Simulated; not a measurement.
**Bands by layer and vacuum level of monolayer MgCl2**

How far below the vacuum do the levels of monolayer MgCl2 lie, and where along the normal do they sit?

Program: an electronic-structure code. Level of theory: DFT, PBEsol, plane-wave PAW, default files, scalar-relativistic. Results are calculated unless marked as measured.

This is a report of a sequence of runs, with most program output left out.

## 1. The structure

The cell holds 3 atoms: 2 Cl and 1 Mg. Cell: a = 3.933 Å, b = 3.933 Å, c = 17.662 Å, α = 90.0°, β = 90.0°, γ = 90.0°. It derives from MgCl2. How the cell was made: sheets cut from a layered crystal; 1 sheet; fields of 0 to 0.4 V/Å follow. Regions: L1, 1 atom (1 Cl); L2, 1 atom (1 Mg); L3, 1 atom (1 Cl). Vacuum lies along c.

Structure file:

```cif
data_structure
_symmetry_space_group_name_H-M 'P 1'
_symmetry_Int_Tables_number 1
_cell_length_a 3.9335
_cell_length_b 3.9335
_cell_length_c 17.6619
_cell_angle_alpha 90.000
_cell_angle_beta 90.000
_cell_angle_gamma 90.000
_cell_volume 273.27
loop_
_atom_site_label
_atom_site_type_symbol
_atom_site_fract_x
_atom_site_fract_y
_atom_site_fract_z
_atom_site_occupancy
Cl1 Cl 0.00000 0.50000 0.57536 1
Mg2 Mg 0.50000 0.50000 0.50000 1
Cl3 Cl 0.50000 0.00000 0.42464 1
```

## 2. Relaxation

Levels and vacuum steps follow bond lengths, so the atoms are relaxed first. A dispersion term is on.

input.yaml reads:

```yaml
crystal:
  lattice:
    - [3.933483, 0.0, 0.0]
    - [0.0, 3.933483, 0.0]
    - [0.0, 0.0, 17.6619429046]
  atoms:
    - { symbol: Cl, position: [0.0, 0.5, 0.575358156] }
    - { symbol: Mg, position: [0.5, 0.5, 0.5] }
    - { symbol: Cl, position: [0.5, 0.0, 0.424641844] }
kpoints:
  mp_grid: { grid: [6, 6, 1] }
scf:
  occupations: { method: fermi_dirac, width: 0.02 }
  n_extra_bands: 8
hamiltonian:
  xc: pbesol
  pseudopotentials: { kind: paw }
  dispersion: d3bj
output:
  forces: true
  write_potential: true
  volumetric_format: []
relax:
  f_tol: 0.03
  max_steps: 45
```

Launch:

```sh
$ dft run input.yaml --threads 4 --pin off --max-ram 11264MiB --backend cpu --events-out ev --progress --plain --runs-dir out
```

Run time: 2.9 s. Hardware: 4 threads of Arm Neoverse V2, shared host; peak memory 0.46 GiB.

Relaxation path:

```tsv
step	energy less that of the first step (eV)	largest force component (eV/Å)
1	0.0000	0.1305
2	-0.0030	0.0457
3	-0.0034	0.0003
```

Forces are held to the 8 operations that the run works with; a distortion that breaks them can't arise in this run.

The atoms that moved most (Å):

```tsv
atom	dx	dy	dz	length
Cl1	0.000	0.000	-0.026	0.026
Cl3	0.000	0.000	0.026	0.026
```

Final coordinates:

```xyz
3
Lattice="3.9335 0.0000 0.0000 0.0000 3.9335 0.0000 0.0000 0.0000 17.6619" Properties=species:S:1:pos:R:3
Cl    0.0000    1.9667   10.1360
Mg    1.9667    1.9667    8.8310
Cl    1.9667    0.0000    7.5259
```

This step gave:

```
free energy                                                         : -4039.1479 eV
Fermi energy                                                        : -2.910 eV
symmetry operations                                                 : 8
gap on the k-mesh                                                   : 5.275 eV
ionisation potential, upper face                                    : 8.046 eV
upper vacuum level less the lowest empty level (Kohn–Sham affinity) : 2.771 eV
ionisation potential, lower face                                    : 8.046 eV
```

The relaxation ends 1.1 meV an atom lower, with a largest force component of 2.5e-4 eV/Å.

## 3. Layer-resolved bands, DOS and potential

The main run: bands along the zone's path, the projected DOS and the planar potential.

input.yaml reads:

```yaml
crystal:
  lattice:
    - [3.933483, 0.0, 0.0]
    - [0.0, 3.933483, 0.0]
    - [0.0, 0.0, 17.6619429046]
  atoms:
    - { symbol: Cl, position: [0.0, 0.5, 0.5738909483] }
    - { symbol: Mg, position: [0.5, 0.5, 0.5] }
    - { symbol: Cl, position: [0.5, 0.0, 0.4261090517] }
kpoints:
  mp_grid: { grid: [8, 8, 1] }
scf:
  occupations: { method: fermi_dirac, width: 0.02 }
  n_extra_bands: 8
hamiltonian:
  xc: pbesol
  pseudopotentials: { kind: paw }
output:
  forces: true
  write_potential: true
  volumetric_format: []
  dos:
    projected: true
    de: 0.05
    e_range: [-30, 12]
    method: { smearing: { sigma: 0.12, scheme: gaussian } }
  eigenstates:
    kpoints:
      - [0.5, 0.5, 0.0]
      - [0.475, 0.475, 0.0]
      - [0.45, 0.45, 0.0]
      - [0.425, 0.425, 0.0]
      - [0.4, 0.4, 0.0]
      - [0.375, 0.375, 0.0]
      # [... 40 more points ...]
      - [0.5, 0.42857143, 0.0]
      - [0.5, 0.46428571, 0.0]
    e_range: [-8.0, 6.0]
    unfold:
      supercell_matrix: [[1, 0, 0], [0, 1, 0], [0, 0, 1]]
      layers:
        axis: 3
        edges: [0.199633, 0.444581, 0.466029, 0.533971, 0.555418, 0.800367]
```

The job ended after 6.4 s (4 threads; peak memory 0.52 GiB; 25 s of CPU time).

This step gave:

* free energy: -4038.8766 eV
* Fermi energy: -2.906 eV
* zero of energy: valence-band maximum
* share of occupied states in no projected shell: 0.0085 of the occupied states in the window

A(k,E), total over k along the path and E. Zero: valence-band maximum.

Values in eV⁻¹, 12 rows by 16 columns, each cell a mean:
```
1.20 1.43 1.39 1.10 0.98 1.04 1.26 1.15 0.94 0.87 0.50 0.48 0.96 1.55 1.46 1.21
0.53 0.27 0.15 0.41 0.87 0.88 0.85 0.85 0.86 0.78 0.62 0.47 0.17 0.12 0.26 0.53
0.06 0.05 0.04 0.05 0.17 0.67 0.80 0.77 0.40 0.10 0.05 0.04 0.04 0.04 0.05 0.06
0.03 0.03 0.03 0.03 0.05 0.07 0.11 0.09 0.06 0.04 0.03 0.03 0.03 0.03 0.03 0.03
0.03 0.03 0.03 0.03 0.04 0.05 0.05 0.05 0.04 0.04 0.03 0.03 0.03 0.03 0.03 0.03
0.05 0.05 0.05 0.05 0.06 0.07 0.07 0.07 0.06 0.06 0.06 0.05 0.05 0.05 0.05 0.05
0.12 0.12 0.14 0.16 0.19 0.22 0.24 0.23 0.21 0.21 0.20 0.20 0.17 0.14 0.12 0.12
1.18 1.25 1.43 1.74 1.98 2.08 2.08 2.08 1.99 1.83 1.79 1.80 1.74 1.54 1.28 1.18
2.54 2.46 2.29 2.08 2.03 2.17 2.26 2.21 2.07 2.07 2.04 2.02 2.12 2.30 2.46 2.54
0.99 1.09 1.16 1.11 0.92 0.67 0.56 0.62 0.86 0.97 0.94 0.92 0.92 0.98 1.04 0.99
0.38 0.29 0.18 0.12 0.09 0.08 0.08 0.08 0.09 0.13 0.21 0.26 0.25 0.25 0.30 0.38
0.05 0.05 0.05 0.04 0.04 0.03 0.03 0.03 0.04 0.04 0.04 0.05 0.05 0.05 0.05 0.05
```
Columns: k along the path (Å⁻¹) from 0 to 2.73; rows upwards: E (eV) from -5.05 to 7.99.

A(k,E), top over k along the path and E. Zero: valence-band maximum.

Ten even steps from '0' (0.01 eV⁻¹) to '9' (0.94 eV⁻¹), each cell a mean:
```
111343342345654325620002564111
666433324311111353100011114666
110000132234344311100000000011
000000002321111210000000000000
000000000123332100000000000000
000000000000000000000000000000
000000000000000000000000000000
000000000000000000000000000000
000000000000000000000000000000
000000000000000000000000000000
000000000000000000000000000000
000000000000000000000000000000
000000011111111111112111100000
223344556889999999999998754322
888888988766665555555567899988
888776666788987543322223346788
555555667665556764333322233455
222344432111111246654444443222
332211000000000001134444333333
000000000000000000000000000000
000000000000000000000000000000
000000000000000000000000000000
```
Columns: k along the path (Å⁻¹) from 0 to 2.73; rows upwards: E (eV) from -5.05 to 7.99.

A(k,E), middle over k along the path and E. Zero: valence-band maximum.

Values in eV⁻¹, 12 rows by 16 columns, each cell a mean:
```
0.288 0.343 0.327 0.195 0.110 0.063 0.055 0.058 0.092 0.131 0.111 0.126 0.255 0.398 0.352 0.288
0.122 0.064 0.036 0.084 0.154 0.119 0.105 0.109 0.138 0.157 0.144 0.116 0.044 0.030 0.061 0.121
0.014 0.012 0.010 0.010 0.030 0.121 0.143 0.138 0.073 0.018 0.011 0.010 0.009 0.010 0.012 0.014
0.007 0.007 0.006 0.005 0.007 0.011 0.017 0.014 0.009 0.006 0.005 0.005 0.006 0.006 0.007 0.007
0.006 0.006 0.006 0.005 0.006 0.006 0.007 0.007 0.006 0.006 0.005 0.005 0.005 0.006 0.006 0.006
0.008 0.008 0.008 0.008 0.008 0.008 0.009 0.009 0.008 0.008 0.008 0.008 0.008 0.008 0.008 0.008
0.017 0.018 0.019 0.021 0.022 0.024 0.025 0.025 0.024 0.024 0.024 0.024 0.022 0.019 0.018 0.017
0.152 0.164 0.184 0.211 0.229 0.237 0.238 0.237 0.229 0.220 0.225 0.229 0.226 0.203 0.168 0.152
0.458 0.435 0.396 0.359 0.344 0.358 0.369 0.362 0.344 0.346 0.337 0.333 0.351 0.389 0.433 0.458
0.132 0.153 0.177 0.186 0.176 0.149 0.134 0.142 0.170 0.173 0.164 0.159 0.155 0.153 0.147 0.132
0.061 0.045 0.029 0.020 0.016 0.014 0.014 0.014 0.016 0.022 0.036 0.043 0.041 0.040 0.048 0.061
0.009 0.008 0.007 0.007 0.006 0.006 0.006 0.006 0.006 0.007 0.007 0.008 0.008 0.008 0.008 0.009
```
Columns: k along the path (Å⁻¹) from 0 to 2.73; rows upwards: E (eV) from -5.05 to 7.99.

Peaks of A(k,E) at the labelled points: for each region the eleven nearest the zero at most, each over 6 % of that point's highest, and the highest may be left out; weight and spread sum the levels within three half widths or 0.3 eV, so near peaks share levels. Peaks of the spectral function, the first 40 of 54 rows:

```tsv
point	weight on	E (eV)	A (1/eV)	weight near the peak	rms spread of levels (eV)
M	total	-2.87	1.712	1	0
M	total	-1.75	2.097	2	0.234
M	total	-1.27	2.631	4	0.355
M	total	-0.91	3.843	4	0.311
M	total	-0.45	2.208	3	0.228
M	total	7.03	3.215	2	0
M	top	-2.87	0.539	0.313	0
M	top	-1.75	0.756	0.711	0.234
M	top	-1.29	0.851	1.26	0.363
M	top	-0.91	1.111	1.278	0.332
M	top	-0.45	0.802	0.942	0.238
M	top	7.03	0.905	0.564	0
M	middle	-2.87	0.273	0.161	0
M	middle	-0.91	0.909	0.716	0.209
M	middle	7.03	0.724	0.447	0
Γ	total	-1.77	2.166	3	0.229
Γ	total	-1.31	3.63	3	0.229
Γ	total	-0.63	2.272	3	0.262
Γ	total	-0.09	3.476	3	0.262
Γ	total	5.27	1.667	1	0
Γ	total	6.43	1.701	1	0
Γ	total	7.89	3.219	2	0.004
Γ	top	-1.75	0.631	0.962	0.219
Γ	top	-1.31	1.231	0.962	0.219
Γ	top	-0.63	0.691	1.037	0.247
Γ	top	-0.09	1.29	1.037	0.247
Γ	top	5.27	0.498	0.297	0
Γ	top	6.43	0.582	0.345	0
Γ	top	7.89	0.936	0.581	0.004
Γ	middle	-1.77	0.55	0.529	0.24
Γ	middle	-1.31	0.465	0.529	0.24
Γ	middle	-0.63	0.434	0.366	0.269
Γ	middle	-0.09	0.277	0.366	0.269
Γ	middle	5.27	0.307	0.188	0
Γ	middle	6.43	0.211	0.125	0
Γ	middle	7.87	0.12	0.071	0.004
X	total	-2.75	1.705	1	0
X	total	-1.65	2.009	2	0.253
X	total	-1.13	2.405	3	0.351
X	total	-0.79	2.564	3	0.287
```

The DOS has structure finer than the step of the table below, so its rows give means over 1 eV, whole bins alone (the curve runs from -14.8 to 9.83 eV). Peaks (eV: height): total -12.6: 11.2, -1.4: 7.85, -0.8: 8.42, -0.1: 6.46; Cl 3p -2.7: 2.97, -1.4: 7.67, -0.8: 8.31, -0.1: 6.43; Cl 3s -12.6: 11.1; Mg 3s -2.7: 0.591, 6.5: 0.704, 7.0: 1.02, 8.4: 0.740; Mg 3p* 7.4: 2.20, 8.0: 4.37, 8.4: 4.82, 9.7: 5.86.

* holds the states left over by the projection beside any projected weight of its own. The DOS by E, zero at the valence-band maximum; means over each step; values in states/eV/cell:

```tsv
E (eV)	total	Cl 3p	Cl 3s	Mg 3s	Mg 3p*
-14	0	0	0	0	0
-13	3.48	0.00984	3.29	0.172	2.1e-4
-12	0.518	0.00113	0.512	0.00349	4.0e-5
-11	0	0	0	0	0
-10	0	0	0	0	0
-9	0	0	0	0	0
-8	0	0	0	0	0
-7	0	0	0	0	0
-6	0	0	0	0	0
-5	0	0	0	0	0
-4	0	0	0	0	0
-3	1.08	0.874	0.0137	0.177	0.0105
-2	2.62	2.43	0.0308	0.119	0.0423
-1	5.25	5.16	0.0108	0.0103	0.0688
0	3.05	3.03	0.00105	0.00113	0.0147
1	0	0	0	0	0
2	0	0	0	0	0
3	0	0	0	0	0
4	0	0	0	0	0
5	0.0656	0.00713	0.00831	0.0456	0.00456
6	0.519	0.0622	0.0474	0.324	0.0852
7	1.96	0.132	0.0492	0.565	1.22
8	3.22	0.102	0.0133	0.285	2.82
9	3.34	0.0575	0.00678	0.124	3.15
```

Sums over each group's atoms; a table of it gives point samples, which can step over narrow peaks. Table of DOS of the group by E, zero at the valence-band maximum; values in states/eV:

```tsv
E (eV)	layer 1: Cl 3p	layer 3: Cl 3p	layer 1: Cl 3s	layer 3: Cl 3s	layer 2: Mg 3s
-14	0	0	0	0	0
-13	0.00353	0.00353	0.831	0.831	0.244
-12	0	0	2.4e-5	2.4e-5	0
-11	0	0	0	0	0
-10	0	0	0	0	0
-9	0	0	0	0	0
-8	0	0	0	0	0
-7	0	0	0	0	0
-6	0	0	0	0	0
-5	0	0	0	0	0
-4	0	0	0	0	0
-3	0.147	0.147	0.00129	0.00129	0.0687
-2	0.588	0.588	0.0159	0.0159	0.108
-1	1.78	1.78	0.00371	0.00371	0.00500
0	1.84	1.84	4.3e-4	4.3e-4	6.7e-4
1	0	0	0	0	0
2	0	0	0	0	0
3	0	0	0	0	0
4	0	0	0	0	0
5	6.2e-4	6.2e-4	8.2e-4	8.2e-4	0.00858
6	0.0263	0.0263	0.0208	0.0208	0.277
7	0.0828	0.0828	0.0312	0.0312	0.713
8	0.0267	0.0267	0.00426	0.00426	0.138
9	0.0176	0.0176	0.00252	0.00252	0.0691
```

This run's widths, added to any smearing of the DOS itself: Gaussian 0.1 eV, Lorentzian 0.1 eV plus 0.08 an eV of depth. Intensity against binding energy, zero at the valence-band maximum; values in % of the maximum within 13 eV:

```tsv
binding energy (eV)	21.2 eV	100 eV	1486.7 eV	5414.7 eV	5950 eV
-1.0	1.55	1.62	1.20	0.431	0.406
-0.5	3.75	3.82	2.65	0.788	0.728
0.0	63.7	63.6	41.5	9.95	8.93
0.5	76.9	76.9	50.3	12.1	10.9
1.0	59.8	59.9	39.5	9.79	8.84
1.5	86.5	86.9	57.8	14.8	13.5
2.0	27.3	28.0	19.9	6.29	5.85
2.5	26.0	27.1	20.2	6.96	6.53
3.0	10.0	10.5	7.92	2.82	2.65
3.5	2.31	2.51	2.08	0.914	0.876
4.0	1.15	1.34	1.26	0.684	0.665
4.5	0.717	0.916	1.00	0.642	0.630
5.0	0.500	0.719	0.910	0.660	0.652
5.5	0.371	0.618	0.899	0.713	0.707
6.0	0.288	0.570	0.938	0.794	0.789
6.5	0.230	0.558	1.02	0.906	0.902
7.0	0.189	0.575	1.15	1.05	1.05
7.5	0.158	0.621	1.33	1.25	1.25
8.0	0.134	0.700	1.59	1.52	1.52
8.5	0.115	0.822	1.95	1.89	1.89
9.0	0.100	1.01	2.47	2.42	2.42
9.5	0.0879	1.30	3.26	3.22	3.22
10.0	0.0777	1.77	4.53	4.49	4.49
10.5	0.0693	2.58	6.71	6.67	6.67
11.0	0.0622	4.16	10.9	10.9	10.9
11.5	-	7.73	20.4	20.4	20.4
12.0	-	17.2	45.6	45.6	45.6
12.5	-	35.4	93.7	93.7	93.7
13.0	-	29.2	77.2	77.1	77.1
13.5	-	13.0	34.3	34.2	34.2
14.0	-	6.18	16.3	16.3	16.3
14.5	-	3.49	9.18	9.16	9.16
```

Maxima picked by a test of local sharpness, so broad peaks and shoulders can be missing; peaks within 0.45 eV of a curve's cut are left out. Valence peaks, by row:

```tsv
photon energy (eV)	binding energy (eV)	height (% of the maximum within 13 eV)	main shell	its share (%)
21.2	2.596	28.49	Cl 3p	99.24
21.2	1.396	91.23	Cl 3p	99.96
21.2	0.7457	100	Cl 3p	99.99
21.2	0.1457	91.41	Cl 3p	99.99
100	12.65	37.77	Cl 3s	99
100	2.596	29.66	Cl 3p	94.97
100	1.396	91.57	Cl 3p	99.22
100	0.7457	100	Cl 3p	99.61
100	0.1457	91.24	Cl 3p	99.81
1487	12.65	100	Cl 3s	99.31
1487	2.596	22.07	Cl 3p	82.9
1487	1.396	60.61	Cl 3p	97.39
1487	0.7457	65.55	Cl 3p	98.73
1487	0.1457	59.54	Cl 3p	99.37
5415	12.65	100	Cl 3s	99.52
5415	2.596	7.599	Cl 3p	56.37
5415	1.396	15.32	Cl 3p	90.19
5415	0.7457	15.95	Cl 3p	94.99
5415	0.1457	14.21	Cl 3p	97.44
5950	12.65	100	Cl 3s	99.53
5950	2.596	7.12	Cl 3p	53.84
5950	1.446	13.87	Cl 3p	88.15
5950	0.7457	14.35	Cl 3p	94.45
5950	0.1457	12.76	Cl 3p	97.15
```

From the valence-band maximum. The planar mean, electrostatic potential by z:

z (Å), planar mean, electrostatic potential (eV) and a bar from the least value:
```
      0.0       8.05 ##############################
      0.5       8.05 ##############################
      1.0       8.05 ##############################
      1.5       8.05 ##############################
      2.0       8.05 ##############################
      2.5       8.05 ##############################
      3.0       8.05 ##############################
      3.5       8.05 ##############################
      4.0       8.05 ##############################
      4.5       8.04 ##############################
      5.0       8.04 ##############################
      5.5       8.01 ##############################
      6.0       7.87 #############################
      6.5       7.08 ###########################
      7.0       3.11 ###############
      7.5      -0.87 ###
      8.0      -0.08 #####
      8.5      -0.73 ###
      9.0      -1.82 
      9.5       0.46 #######
     10.0      -1.08 ##
     10.5       1.39 ##########
     11.0       6.33 #########################
     11.5       7.74 #############################
     12.0       7.99 ##############################
     12.5       8.04 ##############################
     13.0       8.04 ##############################
     13.5       8.05 ##############################
     14.0       8.05 ##############################
     14.5       8.05 ##############################
     15.0       8.05 ##############################
     15.5       8.05 ##############################
     16.0       8.05 ##############################
     16.5       8.05 ##############################
     17.0       8.05 ##############################
     17.5       8.05 ##############################
```

Shapes are the site's partial DOS without matrix elements, which overweights lines from ligand s bands. The intensity by emission energy less the core level's binding energy, zero at the valence-band maximum; read off at these points; values in % of the unpolarised maximum:

```tsv
emission energy less the core level's binding energy (eV)	Cl K-beta	Cl K-beta, E along x	Cl K-beta, E along y	Cl K-beta, E along z	Cl L2,3	Mg L2,3
-14.50	0.214	0.201	0.201	0.240	12.0	4.87
-14.00	0.243	0.220	0.220	0.291	22.4	9.72
-13.50	0.286	0.243	0.243	0.371	47.4	21.4
-13.00	0.333	0.269	0.269	0.460	86.7	36.0
-12.50	0.359	0.293	0.293	0.491	96.5	33.4
-12.00	0.360	0.314	0.314	0.451	60.6	17.8
-11.50	0.363	0.339	0.339	0.411	28.6	8.11
-11.00	0.382	0.371	0.371	0.402	14.5	4.25
-10.50	0.414	0.411	0.411	0.419	8.51	2.61
-10.00	0.457	0.460	0.460	0.452	5.59	1.78
-9.50	0.511	0.518	0.518	0.498	3.95	1.31
-9.00	0.578	0.589	0.589	0.557	2.94	1.02
-8.50	0.661	0.677	0.677	0.631	2.27	0.840
-8.00	0.765	0.786	0.786	0.723	1.81	0.723
-7.50	0.897	0.925	0.925	0.841	1.48	0.651
-7.00	1.07	1.11	1.11	0.991	1.23	0.617
-6.50	1.29	1.35	1.35	1.19	1.04	0.619
-6.00	1.61	1.68	1.68	1.45	0.892	0.665
-5.50	2.05	2.17	2.17	1.82	0.776	0.774
-5.00	2.74	2.93	2.93	2.36	0.685	1.00
-4.50	3.90	4.24	4.24	3.21	0.616	1.51
-4.00	6.17	6.91	6.91	4.69	0.576	3.13
-3.50	11.6	13.5	13.5	7.72	0.641	14.0
-3.00	23.1	27.4	27.4	14.5	1.13	63.6
-2.50	38.6	43.8	43.8	28.3	1.83	98.7
-2.00	60.1	62.9	62.9	54.7	1.95	59.5
-1.50	86.1	83.6	83.6	91.1	1.57	24.5
-1.00	98.7	86.5	86.5	123	0.967	8.09
-0.77	99.9	86.5	86.5	127	0.771	5.11
-0.57	97.7	87.2	87.2	119	0.634	3.69
-0.50	95.9	87.1	87.1	113	0.591	3.32
0.00	67.8	71.1	71.1	61.2	0.361	1.48
0.50	30.9	34.1	34.1	24.5	0.262	0.684
1.00	12.7	13.5	13.5	11.0	0.227	0.459
```

Sums over each group's atoms; left-over states aren't shared out by site. Site centres, by row:

```tsv
group	element	shell	occupied states	centre of occupied part (eV)	centre up to the window's top (eV)
layer 1	Cl	3s	1.931	-12.51	-11.9
layer 1	Cl	3p	5.755	-1.104	-0.8332
layer 2	Mg	3s	0.4829	-6.194	3.632
layer 3	Cl	3s	1.931	-12.51	-11.9
layer 3	Cl	3p	5.755	-1.104	-0.8332
```

Table of broadened DOS, unweighted empty DOS by E, zero at the valence-band maximum; read off at these points:

E (eV), broadened DOS, unweighted empty DOS (states/eV/cell) and a bar:
```
    4.500       0.00 
    4.750       0.00 
    5.000       0.04 
    5.250       0.15 #
    5.500       0.31 ##
    5.750       0.40 ###
    6.000       0.45 ###
    6.250       0.65 #####
    6.500       1.02 #######
    6.750       1.37 ##########
    7.000       1.94 ##############
    7.250       2.42 #################
    7.500       2.30 ################
    7.750       2.33 #################
    8.000       3.23 #######################
    8.250       4.03 #############################
    8.429       4.19 ##############################
    8.500       4.03 #############################
    8.750       3.11 ######################
    9.000       3.10 ######################
```

The spectra weight each projected shell by its atomic cross section (Dirac–Hartree–Slater) and angular factor, for linear light with the analyser at 0° from the polarisation. Broadening, on top of any smearing of the DOS itself: a Gaussian of 0.1 eV and a Lorentzian of 0.1 eV plus 0.08 times the binding energy (full widths), Fermi edge at 300 K. Each atom is damped by exp[−depth/(λ cos θ)], θ = 75° from the normal, λ from the universal curve. Curves are cut 10 eV under the photon energy, above any shell that the free atom's threshold puts out of reach, or at the lower edge of the window: 11.2 eV at 21.2 eV, 14.8 eV at 100 eV, 14.8 eV at 1486.7 eV, 14.8 eV at 5414.7 eV and 14.8 eV at 5950 eV. A star in tables and legends marks shells that hold the states left over by the projection (0.9 % of the filled ones), a stand-in for orbitals that the files don't project on. Dipole terms alone, which is rough above 3 keV; no background, satellites or final-state effects.

Share of each shell in the spectrum's area (%), by photon energy:

```tsv
shell	21.2 eV	100 eV	1486.7 eV	5414.7 eV	5950 eV
Cl 3s	0.0	26.7	59.3	85.5	86.7
Cl 3p	99.9	72.8	39.6	13.3	12.1
```

Cross sections used, in Mb an electron:

```tsv
shell	21.2 eV	100 eV	1486.7 eV	5414.7 eV	5950 eV
Cl 3s	-	0.13	0.0012	5.8e-5	4.5e-5
Cl 3p	2.7	0.15	3.8e-4	5.6e-6	4.0e-6
```

[end of part 1 of 2]

[Logs are printed without paths, hosts, clocks, repeated set-up lines and the standing remarks that a program may print on its own settings, such as how far it seeks lower states.]

[Hosts, paths, dates, database ids (printed as entryN), source tags and the programs' standing remarks are cut or masked in the printed files.]

[Maps of the electrostatic potential energy from the program leave out the sawtooth potential of an applied field or a dipole correction, so their vacuum need not be flat; work functions include it.]
